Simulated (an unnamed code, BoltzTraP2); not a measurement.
## Carriers in CaC2

How do electrons and holes move in CaC2? Find the band edges, their curvature and the transport coefficients against doping.

Program: the unnamed code. Level of theory: DFT PBEsol, scalar-relativistic, plane waves, PAW. Results are calculated unless marked as measured.

**1. Set-up**

It takes space group I4/mmm (No. 139, tetragonal). Conventional cell: a = 3.869 Å, b = 3.869 Å, c = 6.404 Å, α = 90.00°, β = 90.00°, γ = 90.00°. Ca has 10 C at 2.58 to 2.81 Å nearest. Nearest to C lie 1 C at 1.25 Å and 5 Ca at 2.58 to 2.81 Å. Farther neighbours are not listed.

**2. A first look on a coarse mesh**

A cheap first run: it tells metal from semiconductor and sets the mesh and the occupations of what follows.

The input, input.yaml:

```yaml
crystal:
  lattice:
    - [-1.934299, 1.934299, 3.202111]
    - [1.934299, -1.934299, 3.202111]
    - [1.934299, 1.934299, -3.202111]
  atoms:
    - { symbol: Ca, position: [0.0, 0.0, 0.0] }
    - { symbol: C, position: [0.597893, 0.597893, 0.0] }
    - { symbol: C, position: [0.402107, 0.402107, 0.0] }
kpoints:
  mp_grid: { grid: [6, 6, 6] }
hamiltonian:
  xc: pbesol
scf:
  occupations: { method: gaussian, width: 0.1 }
output:
  forces: true
  stress: true
  eigenvalues: true
```

On the command line:

```sh
$ dft run input.yaml --threads 2 --pin off --max-ram 5120MiB --backend cpu --events-out ev --progress --plain --runs-dir out
```

Numbers of over 12 decimals in the logs are rounded to 6 here.

The log of the run:

```text
Engine: dft, aarch64-unknown-linux-gnu
Pseudopotentials: kind: paw
Pseudopotential: Ca, paw, valence charge 10, recommended cutoff 420 eV (normal), Ca.paw
Pseudopotential: C, paw, valence charge 4, recommended cutoff 420 eV (normal), C.paw
Functional definition: PBEsol
  exchange = pbesol_x
  correlation = pbesol_c
Crystal: 3 atoms, lattice volume = 47.923 Å³
Basis set: ecut = 420 eV, 943 PW (Γ), exchange–correlation on 60×60×60 points (8 copies of the dense FFT grid, shifted against one another)
Bands: 13, of which v1, the nominal top of the filled ones, is band 9 counted from 1 (8 counted from 0)
Symmetry: 16 space group operations
Space group: I4/mmm (ITA 139), of the structure as read, at distance tolerance 3.6e-5 Å
k-points: 30 of 216
Non-local potential: Ca, projectors of the file, l = 0: 3, l = 1: 2, l = 2: 2
Non-local potential: C, projectors of the file, l = 0: 2, l = 1: 2, l = 2: 1
PAW form: soft (Blöchl's): semilocal exchange-correlation on the pseudo side does not see the compensation charge
PAW frozen core: Ca, regenerated for the run's functional, and the local potential with it (the file was generated under x = pbe(κ = 0.804, μ = 0.219515), c = pbe(β = 0.066725))
PAW frozen core: C, regenerated for the run's functional, and the local potential with it (the file was generated under x = pbe(κ = 0.804, μ = 0.219515), c = pbe(β = 0.066725))
PAW one-centre angular grid: Ca, 110 points (default); XC on 64 Gauss nodes
PAW one-centre angular grid: C, 110 points (default); XC on 64 Gauss nodes
Initial density: superposition of atomic densities (neutral atoms: chi_scale 0, normalization atom), corrected by the library's trained network
Initial wavefunctions: pseudopotential atomic-orbital guess
Functional: x = pbesol(κ = 0.804, μ = 0.123457), c = pbesol(β = 0.046)
SCF iter   1: F=—  HF=-2286.883430 eV  |F-HF|=—  |Δ(HF+E_count)|=         —  Δρ=6.06e-3  dr2=2.19e-2  ethr=1.77e-3  ⟨swp⟩=5.8  Hψ=2409  notcnv=0
preconditioner: auto → none  [insulator: Δε(μ)=1.124 eV  Ē_g=15.364 eV  σ=0.100 eV  W_gap=1.00  n_scr=14 (ndim 8)  ℏωp=21.5 eV  f_vac=0.000  D(μ)=0.00/eV (n_scr^D=0)  ε∞_Penn≈3.0]
SCF iter   2: F=—  HF=-2286.876593 eV  |F-HF|=—  |Δ(HF+E_count)|=   6.84e-3  Δρ=1.54e-3  dr2=7.24e-4  ethr=1.22e-4  ⟨swp⟩=2.1  Hψ=765  notcnv=0
SCF iter   3: F=—  HF=-2286.876747 eV  |F-HF|=—  |Δ(HF+E_count)|=   1.54e-4  Δρ=6.44e-4  dr2=1.07e-4  ethr=4.02e-6  ⟨swp⟩=2.0  Hψ=628  notcnv=0
SCF iter   4: F=—  HF=-2286.876859 eV  |F-HF|=—  |Δ(HF+E_count)|=   1.12e-4  Δρ=1.59e-4  dr2=5.53e-6  ethr=5.95e-7  ⟨swp⟩=2.0  Hψ=509  notcnv=0
SCF iter   5: F=—  HF=-2286.876863 eV  |F-HF|=—  |Δ(HF+E_count)|=   3.90e-6  Δρ=2.05e-5  dr2=2.87e-7  ethr=3.07e-8  ⟨swp⟩=2.0  Hψ=533  notcnv=0
SCF iter   6: F=-2286.876863 eV  HF=-2286.876863 eV  |F-HF|=1.39e-9  |Δ(HF+E_count)|=   1.15e-8  Δρ=3.17e-6  dr2=1.49e-9  ethr=5.56e-10  ⟨swp⟩=6.0  Hψ=1964  notcnv=0
SCF 1 converged in 6 iterations: F = -2286.876863 eV  dr2 = 1.49e-9
  greatest PAW one-centre occupation: 0.995 electrons in one spin orbital (limit 2), on the Ca atom at site 0 (counted from 0), in its partial waves of l = 0
SCF converged after 6 iterations
Free energy (F): -2286.876863 eV
Harris-Foulkes:  -2286.876863 eV  (|F-HF|=1.39e-9)
Internal energy: -2286.876863 eV  (E = F + TS)
E sigma→0 (E₀):  -2286.876863 eV
Fermi energy:    5.446754 eV
--- Per-component energies (eV) ---
  E_band       = -152.020344
  E_kinetic    = 449.758926
  E_local      = -957.933857  (includes V_loc(G=0)·N_el)
  E_nonlocal   = 120.729655
  E_hartree    = 299.465939
  E_xc         = -229.239757
  E_vxc        = -286.215745  (∫ρ·V_xc dr)
  E_paw        = -1026.656629  (= ΣΔE_a)
  E_vpaw       = -77.290914  (= ΣTr[D̂ρ^β])
  E_aug_tail   = 0.000009  (compensation charges beyond the density's cutoff)
  E_ewald      = -943.162143
  E_core_change = 0.160995  (= ΣΔE_core)
  E_smearing   = -0.000000  (= −TS)
  E_closure    = -0.000000  (closes the sum)
  Σ components = -2286.876863   (vs F -2286.876863, Δ=0.00e0)
--- Forces (eV/Å), atoms counted from 1 ---
  atom   1  Ca    -0.00000000    -0.00000000     0.00000000
  atom   2  C     -0.00000000    -0.00000000     0.58637352
  atom   3  C      0.00000000    -0.00000000    -0.58637352
  max |Σ_I F_I| component: 1.94e-16 eV/Å
--- Stress (GPa, compression-positive) ---
       -1.800938      -0.000000       0.000000
       -0.000000      -1.800938      -0.000000
        0.000000      -0.000000      -0.528546
  P = ⅓ Tr σ = -1.3768 GPa (-13.768 kbar)
--- Band table (eV; the first three rows and the last of 30) ---
  k-point 0: bands = [... 5 lower, 2.1333, 2.6321, 3.8702, 3.8702, 8.0234, 8.0234, 9.1651, 10.0031]
  k-point 1: bands = [... 5 lower, 1.9717, 2.3358, 3.5648, 3.6422, 7.3831, 9.0865, 10.0048, 10.5270]
  k-point 2: bands = [... 5 lower, 1.8575, 1.9476, 3.3498, 3.6807, 6.4375, 11.0973, 11.1856, 11.5099]
  k-point 29: bands = [... 5 lower, 0.3280, 3.2399, 3.2399, 4.8404, 8.0265, 10.6971, 11.1496, 11.5469]
```

Elapsed: 0.61 s, on 2 threads of Arm Neoverse V2, shared host; peak memory 0.28 GiB; 1.1 s of CPU time.

The column dr2 measures how far the density is from self-consistency, as an energy; F and HF (Harris–Foulkes) agree once it is small.

Numbers from this step:

| Quantity | Value |
| --- | --- |
| free energy | -2286.8769 eV |
| pressure | -1.377 GPa |
| energy per atom | -762.2923 eV |
| volume per atom | 15.97 Å³ |
| VBM k | -0.5, -0.5, -0.5 |
| CBM k | 0, 0, -0.5 |
| gap on the ground-state mesh | 1.218 eV |
| direct gap on the ground-state mesh | 2.274 eV |

Force by atom:

```tsv
atom	x (eV/Å)	y (eV/Å)	z (eV/Å)	size
Ca1	0.000	0.000	0.000	0.000
C2	0.000	0.000	0.586	0.586
C3	0.000	0.000	-0.586	0.586
```

The cell starts stretched (-1.4 GPa), and the mesh shows a gap of 1.22 eV.

**3. Relaxation**

Band edges move by tens of meV for each per cent of volume, so cell and ions are relaxed before anything is read from the bands.

input.yaml, the sections that differ from step 2:

```yaml
kpoints:
  mp_grid: { grid: [10, 10, 10] }
scf:
  occupations: { method: gaussian, width: 0.02 }
output:
  forces: true
  stress: true
  eigenvalues: true
  write_density: true
  write_potential: true
  elf: true
  volumetric_format: npy
relax:
  adjacent_minimum: "off"
  f_tol: 0.005
  max_steps: 80
  cell: { stress_tol: 0.05 }
# crystal, hamiltonian: as in step 2
```

The log of the run:

```text
[...]
Crystal: 3 atoms, lattice volume = 47.923 Å³
Basis set: ecut = 420 eV, 943 PW (Γ), exchange–correlation on 60×60×60 points (8 copies of the dense FFT grid, shifted against one another)
Bands: 13, of which v1, the nominal top of the filled ones, is band 9 counted from 1 (8 counted from 0)
Symmetry: 16 space group operations
[...]
k-points: 102 of 1000
[...]
SCF iter   1: F=—  HF=-2286.883638 eV  |F-HF|=—  |Δ(HF+E_count)|=         —  Δρ=6.05e-3  dr2=2.18e-2  ethr=1.77e-3  ⟨swp⟩=6.3  Hψ=8618  notcnv=0
[...]
SCF iter   6: F=-2286.876923 eV  HF=-2286.876923 eV  |F-HF|=1.40e-9  |Δ(HF+E_count)|=   2.17e-8  Δρ=3.17e-6  dr2=1.50e-9  ethr=5.56e-10  ⟨swp⟩=9.9  Hψ=9239  notcnv=0
SCF 1 converged in 6 iterations: F = -2286.876923 eV  dr2 = 1.50e-9
[...]
relax step   1: F+E_penalty+E_count = -2286.87692265 eV  Δ(F+E_penalty+E_count) = +0.000e0 eV  max|allowed force component| = 5.866e-1 eV/Å  Δτ_max = 0.0000 Å  P = -1.377 GPa  Ω = 47.923 Å³  (6 SCF iters, dr2 threshold 1.00e-7 eV, accepted)
Crystal: 3 atoms, lattice volume = 44.954 Å³
Basis set: ecut = 420 eV, 879 PW (Γ), exchange–correlation on 60×60×60 points (8 copies of the dense FFT grid, shifted against one another)
[...]
iter 1 solved again at ethr=4.44e-5 eV; its pass at ethr=3.10e-3 eV (dr2=7.99e-3 eV) is discarded
[...]
SCF iter   6: F=-2286.885279 eV  HF=-2286.885279 eV  |F-HF|=1.56e-9  |Δ(HF+E_count)|=   3.60e-8  Δρ=3.50e-6  dr2=2.51e-9  ethr=5.34e-10  ⟨swp⟩=6.3  Hψ=7414  notcnv=0
SCF 2 converged in 6 iterations: F = -2286.885279 eV  dr2 = 2.51e-9
[...]
relax step   2: F+E_penalty+E_count = -2286.88527945 eV  Δ(F+E_penalty+E_count) = -8.357e-3 eV  max|allowed force component| = 7.044e-2 eV/Å  Δτ_max = 0.0154 Å  P = +1.999 GPa  Ω = 44.954 Å³  energy of the carried Pulay correction = +4.045e-3 eV  (6 SCF iters, dr2 threshold 3.00e-7 eV, accepted)
Crystal: 3 atoms, lattice volume = 46.345 Å³
Basis set: ecut = 420 eV, 903 PW (Γ), exchange–correlation on 60×60×60 points (8 copies of the dense FFT grid, shifted against one another)
[...]
SCF iter   6: F=-2286.891952 eV  HF=-2286.891952 eV  |F-HF|=1.32e-11  |Δ(HF+E_count)|=   2.15e-8  Δρ=1.35e-6  dr2=4.74e-10  ethr=1.54e-10  ⟨swp⟩=6.0  Hψ=7351  notcnv=0
SCF 3 converged in 6 iterations: F = -2286.891952 eV  dr2 = 4.74e-10
relax step   3: F+E_penalty+E_count = -2286.89195201 eV  Δ(F+E_penalty+E_count) = -6.673e-3 eV  max|allowed force component| = 5.113e-2 eV/Å  Δτ_max = 0.0065 Å  P = -0.001 GPa  Ω = 46.345 Å³  energy of the carried Pulay correction = +2.118e-3 eV  (6 SCF iters, dr2 threshold 3.00e-7 eV, accepted)
[...]
relax step   4: F+E_penalty+E_count = -2286.89204756 eV  Δ(F+E_penalty+E_count) = -9.555e-5 eV  max|allowed force component| = 9.986e-3 eV/Å  Δτ_max = 0.0004 Å  P = +0.012 GPa  Ω = 46.295 Å³  energy of the carried Pulay correction = +2.187e-3 eV  (6 SCF iters, dr2 threshold 1.63e-7 eV, accepted)
[...]
relax step   5: F+E_penalty+E_count = -2286.89205095 eV  Δ(F+E_penalty+E_count) = -3.391e-6 eV  max|allowed force component| = 3.717e-4 eV/Å  Δτ_max = 0.0001 Å  P = +0.001 GPa  Ω = 46.293 Å³  energy of the carried Pulay correction = +2.189e-3 eV  (7 SCF iters, accepted)
[...]
relax step   6: F+E_penalty+E_count = -2286.89018250 eV  Δ(F+E_penalty+E_count) = +1.868e-3 eV  max|allowed force component| = 2.523e-3 eV/Å  Δτ_max = 0.0000 Å  P = -0.060 GPa  Ω = 46.293 Å³  stress off target by 6.32e-2 GPa  SCF on the basis re-selected at this cell (its energy is not comparable with the rows above)  (6 SCF iters)
[...]
relax step   7: F+E_penalty+E_count = -2286.89025589 eV  Δ(F+E_penalty+E_count) = -7.338e-5 eV  max|allowed force component| = 3.967e-4 eV/Å  Δτ_max = 0.0001 Å  P = -0.002 GPa  Ω = 46.246 Å³  energy of the carried Pulay correction = +6.369e-5 eV  (6 SCF iters, accepted)
[...]
SCF iter   1: F=—  HF=-2286.890205 eV  |F-HF|=—  |Δ(HF+E_count)|=         —  Δρ=3.43e-6  dr2=8.91e-10  ethr=9.30e-7  ⟨swp⟩=3.0  Hψ=12159  notcnv=0
eigensolver tolerance schedule: the retry pair's looser diagonalisation over-reported the residual by 187797.68 of it (diagonalisation noise at an unbounded share of the residual, at the tolerance the schedule requests for it); recorded, not acted on — ethr = c·dr2/N_el stays at c = 1.0e-1
[...]
SCF iter   2: F=—  HF=-2286.890203 eV  |F-HF|=—  |Δ(HF+E_count)|=   2.00e-6  Δρ=1.85e-6  dr2=5.04e-10  ethr=4.95e-12  ⟨swp⟩=4.2  Hψ=3420  notcnv=0
[...]
SCF iter   8: F=-2286.890203 eV  HF=-2286.890203 eV  |F-HF|=0.00e0  |Δ(HF+E_count)|=    0.00e0  Δρ=3.08e-9  dr2=2.89e-15  ethr=1.00e-12  ⟨swp⟩=3.0  Hψ=4209  notcnv=0
SCF 8 converged in 8 iterations: F = -2286.890203 eV  dr2 = 2.89e-15
relax step   8: F+E_penalty+E_count = -2286.89020252 eV  Δ(F+E_penalty+E_count) = +5.337e-5 eV  max|allowed force component| = 3.779e-4 eV/Å  Δτ_max = 0.0000 Å  P = -0.003 GPa  Ω = 46.246 Å³  stress off target by 5.36e-3 GPa  SCF on the basis re-selected at this cell (its energy is not comparable with the rows above)  (8 SCF iters)
[...]
SCF converged after 8 iterations
Free energy (F): -2286.890203 eV
[...]
Internal energy: -2286.890203 eV  (E = F + TS)
E sigma→0 (E₀):  -2286.890203 eV
Fermi energy:    5.715291 eV
[...]
--- Forces (eV/Å), atoms counted from 1 ---
  atom   1  Ca    -0.00000000     0.00000000     0.00000000
  atom   2  C     -0.00000000     0.00000000    -0.00037793
  atom   3  C      0.00000000     0.00000000     0.00037793
  max |Σ_I F_I| component: 2.78e-16 eV/Å
--- Stress (GPa, compression-positive) ---
       -0.005359      -0.000000       0.000000
       -0.000000      -0.005359      -0.000000
        0.000000       0.000000       0.000289
  P = ⅓ Tr σ = -0.0035 GPa (-0.035 kbar)
--- Band table (eV; the first three rows and the last of 102) ---
  k-point 0: bands = [... 5 lower, 2.3835, 2.9670, 4.2348, 4.2348, 8.2739, 8.2739, 9.5288, 10.4786]
  k-point 1: bands = [... 5 lower, 2.3340, 2.8324, 4.0282, 4.1332, 7.9990, 8.7000, 9.8757, 10.7660]
  k-point 2: bands = [... 5 lower, 2.1671, 2.5535, 3.8425, 3.9225, 7.3957, 9.8099, 10.7417, 11.1255]
  k-point 101: bands = [... 5 lower, 0.5563, 3.5687, 3.5687, 5.1782, 8.3398, 11.2606, 11.6249, 11.9675]
--- Relaxed structure (6 steps of the walk, 6 accepted, 2 SCFs on fresh bases) ---
  F+E_penalty+E_count = -2286.89020252 eV   max|allowed force component| = 3.779e-4 eV/Å   (the final SCF, on the basis selected at the relaxed cell)
  cell:  # Å, volume = 46.2457 Å³
    - [-1.910002, 1.910002, 3.169155]
    - [1.910002, -1.910002, 3.169155]
    - [1.910002, 1.910002, -3.169155]
  atoms:
    - { symbol: Ca, position: [-2.7051915462187233e-19, -2.705191546218715e-19, 0] }
    - { symbol: C, position: [0.599366, 0.599366, 0] }
    - { symbol: C, position: [0.400634, 0.400634, 0] }
```

Wall time 14 s (2 threads); peak memory 0.36 GiB.

The steps of the relaxation:

```tsv
step	energy less that of the first step (eV)	largest force component (eV/Å)	pressure (GPa)	volume (Å³)
1	0.0000	0.5866	-1.38	47.92
2	-0.0084	0.0704	2.00	44.95
3	-0.0150	0.0511	0.00	46.34
4	-0.0151	0.0100	0.01	46.29
5	-0.0151	0.0004	0.00	46.29
6*	-0.0133	0.0025	-0.06	46.29
7	-0.0133	0.0004	0.00	46.25
8*	-0.0133	0.0004	0.00	46.25
```

Relaxation steps marked * repeat the geometry before them on a plane-wave basis chosen anew for their cell, so energy and pressure can jump there.

Forces are held to the 16 operations that the run works with; a distortion that breaks them can't arise in this run.

```tsv
conventional cell, symmetrised	before	after	change
a (Å)	3.869	3.820	-1.3 %
b (Å)	3.869	3.820	-1.3 %
c (Å)	6.404	6.338	-1.0 %
volume (Å³/atom)	15.97	15.42	-3.5 %
```

The relaxed structure:

```cif
data_structure
_symmetry_space_group_name_H-M 'P 1'
_symmetry_Int_Tables_number 1
_cell_length_a 4.1641
_cell_length_b 4.1641
_cell_length_c 4.1641
_cell_angle_alpha 125.396
_cell_angle_beta 125.396
_cell_angle_gamma 80.884
_cell_volume 46.25
loop_
_atom_site_label
_atom_site_type_symbol
_atom_site_fract_x
_atom_site_fract_y
_atom_site_fract_z
_atom_site_occupancy
Ca1 Ca 0.00000 0.00000 0.00000 1
C2 C 0.59937 0.59937 0.00000 1
C3 C 0.40063 0.40063 0.00000 1
```

This step gave:

- free energy: -2286.8902 eV
- pressure: -0.003476 GPa
- energy per atom: -762.2967 eV
- volume per atom: 15.42 Å³
- VBM k: 0.4, 0.4, -0.4
- gap on the ground-state mesh: 1.054 eV
- direct gap on the ground-state mesh: 2.170 eV

ELF in the ac plane of the conventional cell at fractional y = 0.000, with atoms of Ca and C within 0.2 Å of it. It is the smooth field of the valence electrons, not physical close to the nuclei.

Ten even steps from '_' (0.02) to '@' (0.94), each cell a mean:
```
%%%%%%++..__________::##@@%%
%%%%##--____________..++%%%%
##**==..______________::++**
::::..__________________..::
==----..____________..::--==
@@%%##++::________..==**%%%%
@@@@@@%%++..______::**%%@@@@
##%%%%%%**::____..==##%%%%%%
::==####**--____..==**##**--
::==**##++--____..==**##**--
########++--____..==**##%%##
%%%%%%##++--____..==**##%%%%
==**####++--____..==**##**++
..==**##++--____..==**##++::
++##%%%%**::____..==##%%%%**
@@@@@@%%++::______--##%%@@@@
@@@@%%##--..______..++%%@@@@
**++++--..__________::==++**
::::..________________....::
++==::________________..--==
%%%%**::____________..==##%%
%%%%%%++____________::##%%%%
%%%%%%**..__________--%%@@%%
```
Columns run along a (3.8 Å), rows up along c (6.3 Å), edges of the conventional cell, whose origin can differ from the input's. Atoms in or near the plane, at fractional coordinates: Ca at (0.00, 0.00), C at (0.00, 0.60), C at (0.00, 0.40).

Electrostatic potential energy in the ac plane of the conventional cell at fractional y = 0.000, with atoms of Ca and C within 0.2 Å of it. With pseudopotentials it is smooth inside the atoms' cores, unlike the true potential.

Ten even steps from '0' (-61 eV) to '9' (10 eV), each cell a mean:
```
01478999998620
23689999998753
66789999999876
88999999999988
99999999999999
99999999999999
78999999999987
24799999999963
01699999999840
01699999999840
24799999999963
46899999999975
02799999999851
01699999999840
03799999999851
57899999999986
99999999999999
99999999999999
89999999999999
77899999999887
34689999998764
02478999998631
00378999998520
```
Columns run along a (3.8 Å; values clipped at the 3rd and 97th percentile), rows up along c (6.3 Å), edges of the conventional cell, whose origin can differ from the input's. Atoms in or near the plane, at fractional coordinates: Ca at (0.00, 0.00), C at (0.00, 0.60), C at (0.00, 0.40).

Valence density in the ac plane of the conventional cell at fractional y = 0.000, with atoms of Ca and C within 0.2 Å of it. It is the smooth field of the valence electrons, not physical close to the nuclei.

Values in e/Å³, 23 rows by 14 columns, each cell a mean:
```
6.1 4.7 2.4 0.6 0.1 0.1 0.0 0.0 0.0 0.1 0.3 1.2 3.3 5.5
3.8 2.8 1.3 0.4 0.1 0.0 0.0 0.0 0.0 0.1 0.2 0.7 1.9 3.3
1.4 1.0 0.5 0.1 0.1 0.0 0.0 0.0 0.0 0.0 0.1 0.2 0.6 1.2
0.4 0.3 0.2 0.1 0.0 0.0 0.0 0.0 0.0 0.0 0.1 0.1 0.2 0.3
0.3 0.2 0.2 0.1 0.1 0.0 0.0 0.0 0.0 0.0 0.1 0.1 0.2 0.3
0.5 0.4 0.3 0.1 0.1 0.0 0.0 0.0 0.0 0.1 0.1 0.2 0.3 0.4
1.1 0.8 0.5 0.2 0.1 0.1 0.0 0.0 0.0 0.1 0.2 0.3 0.6 1.0
1.8 1.4 0.8 0.3 0.1 0.1 0.0 0.0 0.0 0.1 0.2 0.5 1.0 1.6
1.8 1.5 0.9 0.4 0.2 0.1 0.0 0.0 0.1 0.1 0.3 0.6 1.2 1.7
2.1 1.6 1.0 0.4 0.2 0.1 0.1 0.0 0.1 0.1 0.3 0.6 1.2 1.9
2.6 1.9 1.0 0.4 0.2 0.1 0.1 0.0 0.1 0.1 0.3 0.6 1.3 2.2
2.6 1.9 1.0 0.4 0.2 0.1 0.1 0.0 0.1 0.1 0.3 0.6 1.3 2.3
2.3 1.7 1.0 0.4 0.2 0.1 0.1 0.0 0.1 0.1 0.3 0.6 1.3 2.0
1.8 1.5 1.0 0.4 0.2 0.1 0.0 0.0 0.1 0.1 0.3 0.6 1.2 1.7
1.9 1.5 0.9 0.4 0.2 0.1 0.0 0.0 0.1 0.1 0.2 0.5 1.1 1.7
1.4 1.1 0.6 0.3 0.1 0.1 0.0 0.0 0.0 0.1 0.2 0.4 0.8 1.2
0.7 0.6 0.3 0.2 0.1 0.0 0.0 0.0 0.0 0.1 0.1 0.2 0.4 0.6
0.3 0.3 0.2 0.1 0.1 0.0 0.0 0.0 0.0 0.0 0.1 0.1 0.2 0.3
0.3 0.2 0.1 0.1 0.0 0.0 0.0 0.0 0.0 0.0 0.1 0.1 0.2 0.3
0.8 0.5 0.3 0.1 0.0 0.0 0.0 0.0 0.0 0.0 0.1 0.2 0.4 0.6
2.7 2.0 0.9 0.3 0.1 0.0 0.0 0.0 0.0 0.1 0.1 0.5 1.3 2.4
5.3 4.0 2.0 0.5 0.1 0.1 0.0 0.0 0.0 0.1 0.2 1.0 2.8 4.8
6.7 5.3 2.7 0.8 0.2 0.1 0.0 0.0 0.0 0.1 0.3 1.4 3.8 6.1
```
Columns run along a (3.8 Å), rows up along c (6.3 Å), edges of the conventional cell, whose origin can differ from the input's. Atoms in or near the plane, at fractional coordinates: Ca at (0.00, 0.00), C at (0.00, 0.60), C at (0.00, 0.40).

**4. Tighter thresholds**

The runs that follow take small differences, which need a base closer to rest than an ordinary relaxation gives.

The input, input.yaml:

```yaml
crystal:
  lattice:
    - [-1.9100023133, 1.9100023133, 3.1691554459]
    - [1.9100023133, -1.9100023133, 3.1691554459]
    - [1.9100023133, 1.9100023133, -3.1691554459]
  atoms:
    - { symbol: Ca, position: [0.0, 0.0, 0.0] }
    - { symbol: C, position: [0.5993662605, 0.5993662605, 0.0] }
    - { symbol: C, position: [0.4006337395, 0.4006337395, 0.0] }
kpoints:
  mp_grid: { grid: [10, 10, 10] }
hamiltonian:
  xc: pbesol
scf:
  occupations: { method: fixed }
output:
  forces: true
  stress: true
  eigenvalues: true
relax:
  adjacent_minimum: "off"
  f_tol: 0.001
  max_steps: 60
  cell: { stress_tol: 0.01 }
```

The log of the run:

```text
[...]
Crystal: 3 atoms, lattice volume = 46.246 Å³
Basis set: ecut = 420 eV, 903 PW (Γ), exchange–correlation on 60×60×60 points (8 copies of the dense FFT grid, shifted against one another)
Bands: 13, of which v1, the nominal top of the filled ones, is band 9 counted from 1 (8 counted from 0)
Symmetry: 16 space group operations
[...]
k-points: 102 of 1000
[...]
--- Relaxed structure (1 steps of the walk, 1 accepted, 1 SCFs on fresh bases) ---
[...]
cell:  # Å, volume = 46.2457 Å³
    - [-1.9100023133, 1.9100023133, 3.1691554459]
    - [1.9100023133, -1.9100023133, 3.1691554459]
    - [1.9100023133, 1.9100023133, -3.1691554459]
  atoms:
    - { symbol: Ca, position: [0.0, 0.0, 0.0] }
    - { symbol: C, position: [0.5993662605, 0.5993662605, 0.0] }
    - { symbol: C, position: [0.4006337395, 0.4006337395, 0.0] }
[key lines of the parts left out:]
SCF converged after 6 iterations
Free energy (F): -2286.890203 eV
Fermi energy:    5.188254 eV
P = ⅓ Tr σ = -0.0035 GPa (-0.035 kbar)
```

It took 3.3 s on 2 threads; peak memory 0.35 GiB.

Little changed from the start: no atom moved by 0.005 Å and no cell edge by 0.1 %.

(Part 1 of 3 ends here.)

[Launcher and loader lines and one remark on files are left out of these logs.]

[Logs are printed without paths, hosts, clocks, repeated set-up lines and the standing remarks that a program may print on its own settings, such as how far it seeks lower states.]

[Hosts, paths, dates, database ids (printed as entryN), source tags and the programs' standing remarks are cut or masked in the printed files.]
